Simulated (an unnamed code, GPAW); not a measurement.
# VS2 (model structure): what the settings do to the optical spectrum

Aim: to see which settings the spectrum of VS2 (model structure) depends on. The structure is a model built here, which may or may not match a known phase. The cell is first relaxed with the unnamed code.

Main program and level: GPAW 26.7.0; DFT, PBE, plane-wave PAW (GPAW data sets), scalar-relativistic, RPA, optical limit.

This is a report of a sequence of runs, with most program output left out.

## 1. The structure

The cell holds 3 atoms: 1 V and 2 S. Its edges and angles: a = 3.125 Å, b = 3.125 Å, c = 29.513 Å, α = 90.0°, β = 90.0°, γ = 120.0°. All Se replaced by S in a single layer of VSe2. Vacuum lies along c. The height across the vacuum is the one that the program set for its solve, not the one typed.

Coordinates:

```cif
data_structure
_symmetry_space_group_name_H-M 'P 1'
_symmetry_Int_Tables_number 1
_cell_length_a 3.1245
_cell_length_b 3.1245
_cell_length_c 29.5126
_cell_angle_alpha 90.000
_cell_angle_beta 90.000
_cell_angle_gamma 120.000
_cell_volume 249.52
loop_
_atom_site_label
_atom_site_type_symbol
_atom_site_fract_x
_atom_site_fract_y
_atom_site_fract_z
_atom_site_occupancy
V1 V 0.33333 0.66667 0.32303 1
S2 S 0.00000 0.00000 0.37142 1
S3 S 0.66667 0.33333 0.27464 1
```

## 2. Relaxation

The structure was built or cut out here, so it is relaxed before any spectrum is computed.

This step: DFT, PBE, plane-wave PAW, default files, scalar-relativistic, relaxation (unnamed code).

The input, input.yaml:

```yaml
crystal:
  lattice:
    - [3.1245038186, 0.0, 0.0]
    - [-1.5622519093, 2.7058996812, 0.0]
    - [0.0, 0.0, 19.067]
  atoms:
    - { symbol: V, position: [0.3333333333, 0.6666666667, 0.5], spin: 2.0 }
    - { symbol: S, position: [0.0, 0.0, 0.57490141] }
    - { symbol: S, position: [0.6666666667, 0.3333333333, 0.42509859] }
  periodic: [true, true, false]
magnetization:
  spin_polarized: true
kpoints:
  mp_grid: { grid: [8, 8, 1] }
scf:
  occupations: { method: fermi_dirac, width: 0.05 }
hamiltonian:
  xc: pbe
output:
  forces: true
  stress: true
relax:
  f_tol: 0.02
  max_steps: 50
  cell: {}
```

Run with:

```
$ dft run input.yaml --threads 1 --pin off --max-ram 4096MiB --backend cpu --events-out ev --progress --plain --runs-dir out
```

The job ended after 35 s (1 thread of Arm Neoverse V1, shared host; peak memory 0.52 GiB).

With the open boundary the program solves in a cell lengthened to 29.5 Å along the normal; volumes below are of that cell.

The steps of the relaxation:

| step | energy less that of the first step (eV) | largest force component (eV/Å) | volume (Å³) |
| --- | --- | --- | --- |
| 1 | 0.0000 | 1.0293 | 249.52 |
| 2 | -0.0789 | 0.1636 | 253.83 |
| 3 | -0.0886 | 0.0164 | 259.08 |
| 4 | -0.0887 | 0.0006 | 259.85 |
| 5* | -0.0891 | 0.0004 | 259.85 |

Relaxation steps marked * repeat the geometry before them on a plane-wave basis chosen anew for their cell, so energy and pressure can jump there.

Forces are held to the 12 operations that the run works with; a distortion that breaks them can't arise in this run.

| cell as run | before | after | change |
| --- | --- | --- | --- |
| a (Å) | 3.125 | 3.189 | +2.1 % |
| b (Å) | 3.125 | 3.189 | +2.1 % |

The atoms that moved most (Å, along periodic axes as changes of fractional coordinates times the final cell, across vacuum about the mean position):

| atom | dx | dy | dz | length |
| --- | --- | --- | --- | --- |
| S2 | 0.000 | 0.000 | 0.040 | 0.040 |
| S3 | 0.000 | 0.000 | -0.040 | 0.040 |

Final coordinates:

```
V S
1.0
     3.18857    0.00000    0.00000
    -1.59428    2.76138    0.00000
     0.00000    0.00000   29.51258
V S
1 2
Direct
  0.33333 0.66667 0.32303
  0.00000 0.00000 0.37279
  0.66667 0.33333 0.27328
```

The relaxation ends with a largest force component of 3.7e-4 eV/Å.

## 3. Ground state

The self-consistent density comes first; it also tells whether there is a gap, which decides the occupations and the need for a Drude term.

This step: DFT, PBE, plane-wave PAW (GPAW data sets), scalar-relativistic, ground state (GPAW 26.7.0).

The cell differs from the one that the last finished run ended in (c 29.513 → 19.067 Å).

The input, gs.py:

```python
from ase import Atoms
from ase.dft.bandgap import bandgap
from gpaw import GPAW, PW, FermiDirac

atoms = Atoms(['V', 'S', 'S'],
              cell=[[3.188567678196, 0.000000000000, 0.000000000000],
                    [-1.594283839098, 2.761380611004, 0.000000000000],
                    [0.000000000000, 0.000000000000, 19.067000000000]],
              scaled_positions=[[0.333333333333, 0.666666666667, 0.500000000000],
                                [1.000000000000, 1.000000000000, 0.577012299500],
                                [0.666666666667, 0.333333333333, 0.422987700500]],
              pbc=[True, True, False])
atoms.set_initial_magnetic_moments([2.0, 0.0, 0.0])
atoms.calc = GPAW(mode=PW(400), xc='PBE', kpts={'size': (8, 8, 1), 'gamma': True},
                  occupations=FermiDirac(0.05), maxiter=150, txt='gs.txt')
print('energy (eV)', atoms.get_potential_energy())
print('Fermi level (eV)', atoms.calc.get_fermi_level())
print('valence electrons', atoms.calc.get_number_of_electrons())
print('gap (eV)', bandgap(atoms.calc, output=None)[0])
print('direct gap (eV)', bandgap(atoms.calc, direct=True, output=None)[0])
print('moments', atoms.get_magnetic_moments().round(3).tolist())
atoms.calc.write('gs.gpw')
```

Run with:

```
$ OMP_NUM_THREADS=1 python gs.py
```

Numbers from this step:

```
energy       : -19.24 eV
Fermi energy : -1.715 eV
electrons    : 25
site moments : 0.584, -0.022, -0.022 μB
```

There are states at the Fermi level within the smearing, so the occupations stay smeared and the carriers get a Drude term.

## 4. Bands for the response

At the fixed density, many empty bands are solved on the mesh of the response, since the spectrum sums over them.

This step: DFT, PBE, plane-wave PAW (GPAW data sets), scalar-relativistic, bands at fixed density (GPAW 26.7.0).

The input, nscf.py:

```python
from ase.dft.bandgap import bandgap
from gpaw import GPAW, FermiDirac

calc = GPAW('gs.gpw').fixed_density(kpts={'size': (28, 28, 1), 'gamma': True}, nbands=51, convergence={'bands': 45},
                                    occupations=FermiDirac(0.05), txt='nscf.txt')
print('gap (eV)', bandgap(calc, output=None)[0])
print('direct gap (eV)', bandgap(calc, direct=True, output=None)[0])
print('top band over the Fermi level (eV)', min(calc.get_eigenvalues(kpt=k)[44] for k in range(len(calc.get_ibz_k_points()))) - calc.get_fermi_level())
calc.write('full.gpw', mode='all')
```

Run with:

```
$ OMP_NUM_THREADS=1 python nscf.py
```

## 5. Dielectric function, RPA

Transitions between filled and empty bands, summed over the zone, give the optical response, so mesh, band count and broadening shape it.

The induced potential is part of this response.

This step: DFT, PBE, plane-wave PAW (GPAW data sets), scalar-relativistic, RPA, optical limit (GPAW 26.7.0).

The input, df.py:

```python
from gpaw.response.df import DielectricFunction

df = DielectricFunction('full.gpw', frequencies={'type': 'nonlinear', 'domega0': 0.03, 'omega2': 8},
                        ecut=50,
                        eta=0.1,
                        nbands=45,
                        truncation='2D',
                        rate=0.1,
                        txt='df.txt')
for direction in ['x', 'z']:
    df.get_polarizability(xc='RPA', direction=direction, filename=f'df_{direction}.csv')
```

Run with:

```
$ OMP_NUM_THREADS=1 python df.py
```

This step gave:

- strongest absorbance peak: 4.074 eV
- peak absorbance: 13.38 %

Absorbance of the free sheet, E ∥ x against photon energy; read off at these points:

photon energy (eV), absorbance of the free sheet, E ∥ x (%) and a bar from the least value:
```
     0.50        4.5 ###
     1.00        9.8 ###################
     1.50        5.5 ######
     2.00        3.7 
     2.50        5.0 ####
     3.00        6.0 #######
     3.50        8.4 ###############
     4.00       13.2 #############################
     4.07       13.4 ##############################
     4.50       10.8 ######################
     5.00       11.5 ########################
     5.08       11.6 #########################
     5.50        9.0 #################
     6.00        6.4 ########
     6.50        4.8 ####
     7.00        4.8 ####
     7.50        3.6 
     8.00        5.3 #####
     8.50        7.3 ###########
     9.00        8.9 ################
     9.50        9.1 #################
    10.00       10.0 ####################
    10.50       10.8 ######################
    10.88       12.0 ##########################
    11.00       11.8 #########################
    11.50        9.1 #################
    12.00        7.6 ############
    12.50        6.8 ##########
    13.00        6.6 #########
    13.43        7.3 ###########
    13.50        7.2 ###########
    14.00        6.9 ##########
    14.50        6.4 #########
    15.00        5.3 #####
    15.50        5.4 #####
    16.00        4.8 ####
    16.50        4.2 ##
    17.00        4.4 ###
    17.50        5.1 #####
```

## 6. Fewer bands

Transitions reach only as high as the empty bands summed, and the bands left out also lower the static response.

Edit df.py of step 5 so:

```diff
@@ -5,3 +5,3 @@
                         eta=0.1,
-                        nbands=45,
+                        nbands=23,
                         truncation='2D',
@@ -9,3 +9,3 @@
                         txt='df.txt')
-for direction in ['x', 'z']:
+for direction in ['x']:
     df.get_polarizability(xc='RPA', direction=direction, filename=f'df_{direction}.csv')
```

Run with:

```
$ OMP_NUM_THREADS=1 python df.py
```

This step gave:

| Quantity | Value |
| --- | --- |
| strongest absorbance peak | 4.076 eV |

The runs together. The absorbance of the free sheet by photon energy; read off at these points:

| photon energy (eV) | base run (%) | fewer bands (%) |
| --- | --- | --- |
| 0.50 | 4.49 | 4.49 |
| 1.00 | 9.77 | 9.74 |
| 1.50 | 5.48 | 5.46 |
| 2.00 | 3.67 | 3.65 |
| 2.50 | 5.03 | 5.02 |
| 3.00 | 6.00 | 6.01 |
| 3.50 | 8.38 | 8.33 |
| 4.00 | 13.2 | 13.2 |
| 4.07 | 13.4 | 13.4 |
| 4.50 | 10.8 | 10.8 |
| 5.00 | 11.5 | 11.7 |
| 5.08 | 11.6 | 11.8 |
| 5.50 | 8.99 | 9.06 |
| 6.00 | 6.36 | - |
| 6.50 | 4.79 | - |
| 7.00 | 4.78 | - |
| 7.50 | 3.61 | - |
| 8.00 | 5.26 | - |
| 8.50 | 7.32 | - |
| 9.00 | 8.89 | - |
| 9.50 | 9.05 | - |
| 10.00 | 10.00 | - |
| 10.50 | 10.8 | - |
| 10.88 | 12.0 | - |
| 11.00 | 11.8 | - |
| 11.50 | 9.08 | - |
| 12.00 | 7.58 | - |
| 12.50 | 6.78 | - |
| 13.00 | 6.64 | - |
| 13.43 | 7.32 | - |
| 13.50 | 7.23 | - |
| 14.00 | 6.88 | - |
| 14.50 | 6.44 | - |
| 15.00 | 5.27 | - |
| 15.50 | 5.38 | - |
| 16.00 | 4.80 | - |
| 16.50 | 4.25 | - |
| 17.00 | 4.43 | - |
| 17.50 | 5.12 | - |

The strongest peak hardly moves (4.074 to 4.076 eV).

## 7. One more variant

In this try the input is made faulty on purpose, to show what that does.

Edit df.py of step 6 so:

```diff
@@ -4,4 +4,4 @@
                         ecut=50,
-                        eta=0.1,
-                        nbands=23,
+                        eta=2.0,
+                        nbands=45,
                         truncation='2D',
```

Run with:

```
$ OMP_NUM_THREADS=1 python df.py
```

The run finished. A setting was moved off its sound value on purpose, so it serves as a test and not as the result.

The fault put into the input: a broadening of electronvolts.

The base run's input doesn't have this fault.

The strongest peak, at 4.07 eV before, now lies at 10.7 eV. The lines are 2 eV wide here and 0.1 eV there, which moves peaks by itself.

The runs together. Table of absorbance of the free sheet by photon energy; read off at these points:

| photon energy (eV) | sound run (%) | this run (%) |
| --- | --- | --- |
| 0.50 | 4.49 | 2.80 |
| 1.00 | 9.77 | 1.72 |
| 1.50 | 5.48 | 2.27 |
| 2.00 | 3.67 | 3.03 |
| 2.50 | 5.03 | 3.80 |
| 3.00 | 6.00 | 4.57 |
| 3.50 | 8.38 | 5.32 |
| 4.00 | 13.2 | 5.98 |
| 4.07 | 13.4 | 6.07 |
| 4.50 | 10.8 | 6.48 |
| 5.00 | 11.5 | 6.75 |
| 5.08 | 11.6 | 6.77 |
| 5.50 | 8.99 | 6.81 |
| 6.00 | 6.36 | 6.72 |
| 6.50 | 4.79 | 6.59 |
| 7.00 | 4.78 | 6.49 |
| 7.50 | 3.61 | 6.50 |
| 8.00 | 5.26 | 6.62 |
| 8.50 | 7.32 | 6.86 |
| 9.00 | 8.89 | 7.14 |
| 9.50 | 9.05 | 7.42 |
| 10.00 | 10.00 | 7.64 |
| 10.50 | 10.8 | 7.76 |
| 10.74 | 11.7 | 7.78 |
| 10.88 | 12.0 | 7.77 |
| 11.00 | 11.8 | 7.76 |
| 11.50 | 9.08 | 7.63 |
| 12.00 | 7.58 | 7.43 |
| 12.50 | 6.78 | 7.20 |
| 13.00 | 6.64 | 6.97 |
| 13.43 | 7.32 | 6.77 |
| 13.50 | 7.23 | 6.74 |
| 14.00 | 6.88 | 6.52 |
| 14.50 | 6.44 | 6.28 |
| 15.00 | 5.27 | 6.04 |
| 15.50 | 5.38 | 5.81 |
| 16.00 | 4.80 | 5.59 |
| 16.50 | 4.25 | 5.40 |
| 17.00 | 4.43 | 5.23 |
| 17.50 | 5.12 | 5.09 |

## 8. Local-field cutoff, 100 eV

Local fields come from the short-wavelength part of the response; the cutoff sets how many plane waves describe it.

The input, df.py:

```python
from gpaw.response.df import DielectricFunction

df = DielectricFunction('full.gpw', frequencies={'type': 'nonlinear', 'domega0': 0.03, 'omega2': 8},
                        ecut=100,
                        eta=0.1,
                        nbands=45,
                        truncation='2D',
                        rate=0.1,
                        txt='df.txt')
for direction in ['z']:
    df.get_polarizability(xc='RPA', direction=direction, filename=f'df_{direction}.csv')
```

Run with:

```
$ OMP_NUM_THREADS=1 python df.py
```

The Im polarisability per area has structure finer than the step of the table below, so its rows give means over 0.5 eV, whole bins alone (the curve runs from 0.305 to 17.7 eV). Peaks (eV: height): base run 7.04: 0.105, 8.03: 0.105, 10.95: 0.140, 13.86: 0.201; local-field cutoff, 100 eV 7.04: 0.104, 8.03: 0.103, 10.95: 0.141, 13.86: 0.207.

The runs together. Table of Im polarisability per area by photon energy; means over each step:

| photon energy (eV) | base run (Å) | local-field cutoff, 100 eV (Å) |
| --- | --- | --- |
| 1.0 | 0.00292 | 0.00293 |
| 1.5 | 0.00268 | 0.00258 |
| 2.0 | 0.00266 | 0.00257 |
| 2.5 | 0.00538 | 0.00525 |
| 3.0 | 0.00771 | 0.00766 |
| 3.5 | 0.00820 | 0.00813 |
| 4.0 | 0.00802 | 0.00805 |
| 4.5 | 0.00783 | 0.00800 |
| 5.0 | 0.00860 | 0.00878 |
| 5.5 | 0.0149 | 0.0151 |
| 6.0 | 0.0187 | 0.0190 |
| 6.5 | 0.0282 | 0.0279 |
| 7.0 | 0.0831 | 0.0819 |
| 7.5 | 0.0701 | 0.0695 |
| 8.0 | 0.0936 | 0.0917 |
| 8.5 | 0.0826 | 0.0818 |
| 9.0 | 0.0796 | 0.0803 |
| 9.5 | 0.0639 | 0.0647 |
| 10.0 | 0.0527 | 0.0523 |
| 10.5 | 0.0775 | 0.0750 |
| 11.0 | 0.127 | 0.128 |
| 11.5 | 0.0976 | 0.0994 |
| 12.0 | 0.110 | 0.110 |
| 12.5 | 0.149 | 0.147 |
| 13.0 | 0.180 | 0.179 |
| 13.5 | 0.185 | 0.186 |
| 14.0 | 0.189 | 0.197 |
| 14.5 | 0.158 | 0.164 |
| 15.0 | 0.153 | 0.157 |
| 15.5 | 0.190 | 0.192 |
| 16.0 | 0.195 | 0.194 |
| 16.5 | 0.244 | 0.245 |
| 17.0 | 0.288 | 0.292 |

## 9. Carrier damping, 0.01 eV

The Drude term's damping is changed.

The input, df.py:

```python
from gpaw.response.df import DielectricFunction

df = DielectricFunction('full.gpw', frequencies={'type': 'nonlinear', 'domega0': 0.03, 'omega2': 8},
                        ecut=50,
                        eta=0.1,
                        nbands=45,
                        truncation='2D',
                        rate=0.01,
                        txt='df.txt')
for direction in ['x']:
    df.get_polarizability(xc='RPA', direction=direction, filename=f'df_{direction}.csv')
```

Run with:

```
$ OMP_NUM_THREADS=1 python df.py
```

Numbers from this step:

* strongest absorbance peak: 4.074 eV
* peak absorbance: 13.35 %

The runs together. Table of absorbance of the free sheet by photon energy; read off at these points:

| photon energy (eV) | base run (%) | carrier damping, 0.01 eV (%) |
| --- | --- | --- |
| 0.50 | 4.49 | 2.35 |
| 1.00 | 9.77 | 9.27 |
| 1.50 | 5.48 | 5.23 |
| 2.00 | 3.67 | 3.52 |
| 2.50 | 5.03 | 4.94 |
| 3.00 | 6.00 | 5.94 |
| 3.50 | 8.38 | 8.34 |
| 4.00 | 13.2 | 13.2 |
| 4.07 | 13.4 | 13.3 |
| 4.50 | 10.8 | 10.8 |
| 5.00 | 11.5 | 11.5 |
| 5.08 | 11.6 | 11.6 |
| 5.50 | 8.99 | 8.98 |
| 6.00 | 6.36 | 6.34 |
| 6.50 | 4.79 | 4.77 |
| 7.00 | 4.78 | 4.77 |
| 7.50 | 3.61 | 3.60 |
| 8.00 | 5.26 | 5.25 |
| 8.50 | 7.32 | 7.31 |
| 9.00 | 8.89 | 8.88 |
| 9.50 | 9.05 | 9.05 |
| 10.00 | 10.00 | 9.99 |
| 10.50 | 10.8 | 10.8 |
| 10.88 | 12.0 | 11.9 |
| 11.00 | 11.8 | 11.8 |
| 11.50 | 9.08 | 9.07 |
| 12.00 | 7.58 | 7.57 |
| 12.50 | 6.78 | 6.77 |
| 13.00 | 6.64 | 6.64 |
| 13.43 | 7.32 | 7.32 |
| 13.50 | 7.23 | 7.23 |
| 14.00 | 6.88 | 6.88 |
| 14.50 | 6.44 | 6.44 |
| 15.00 | 5.27 | 5.26 |
| 15.50 | 5.38 | 5.38 |
| 16.00 | 4.80 | 4.80 |
| 16.50 | 4.25 | 4.24 |
| 17.00 | 4.43 | 4.43 |
| 17.50 | 5.12 | 5.12 |

The strongest peak stays at 4.07 eV.

## 10. The ladder

Missteps, static runs and runs along another axis are left out of this table.

Results by setting:

| no. | run | strongest absorbance peak (eV) |
| --- | --- | --- |
| 1 | dielectric function, RPA | 4.074 |
| 2 | fewer bands | 4.076 |
| 3 | carrier damping, 0.01 eV | 4.074 |

## 11. What came out

* strongest absorbance peak: 4.07 eV
* peak absorbance: 13.4 %

What this shows: In the base run the highest peak of the absorbance, the carriers’ rise at the lowest energies apart, is 13.4 % of normally incident light, at 4.07 eV (E ∥ x, up to 18 eV). The carriers' damping of 0.1 eV is typed, not computed; it shapes the response at the lowest energies. The magnetic state comes from one start and need not be the lowest. The sum runs over mesh points, so small or evenly spaced maxima can still be ripples of the mesh. The curves end at 18 eV, about where the summed bands run out. GPAW gives the polarisability directly, with the Coulomb interaction cut off across the sheet. In this version of GPAW the matrix elements of the optical limit are incomplete, which can lower ε − 1 by up to a tenth where first-row anions or d states rule, and shift it by more in d metals. GPAW's carrier term has the form −ωp²/(ω + i·rate)², which damps like twice the rate and fails at low energy, so the curves leave the lowest energies out.

[Machine, clock and banner lines and Python warnings are left out of the logs.]

[Logs are printed without paths, hosts, clocks, repeated set-up lines and the standing remarks that a program may print on its own settings, such as how far it seeks lower states.]

[Hosts, paths, dates, database ids (printed as entryN), source tags and the programs' standing remarks are cut or masked in the printed files.]
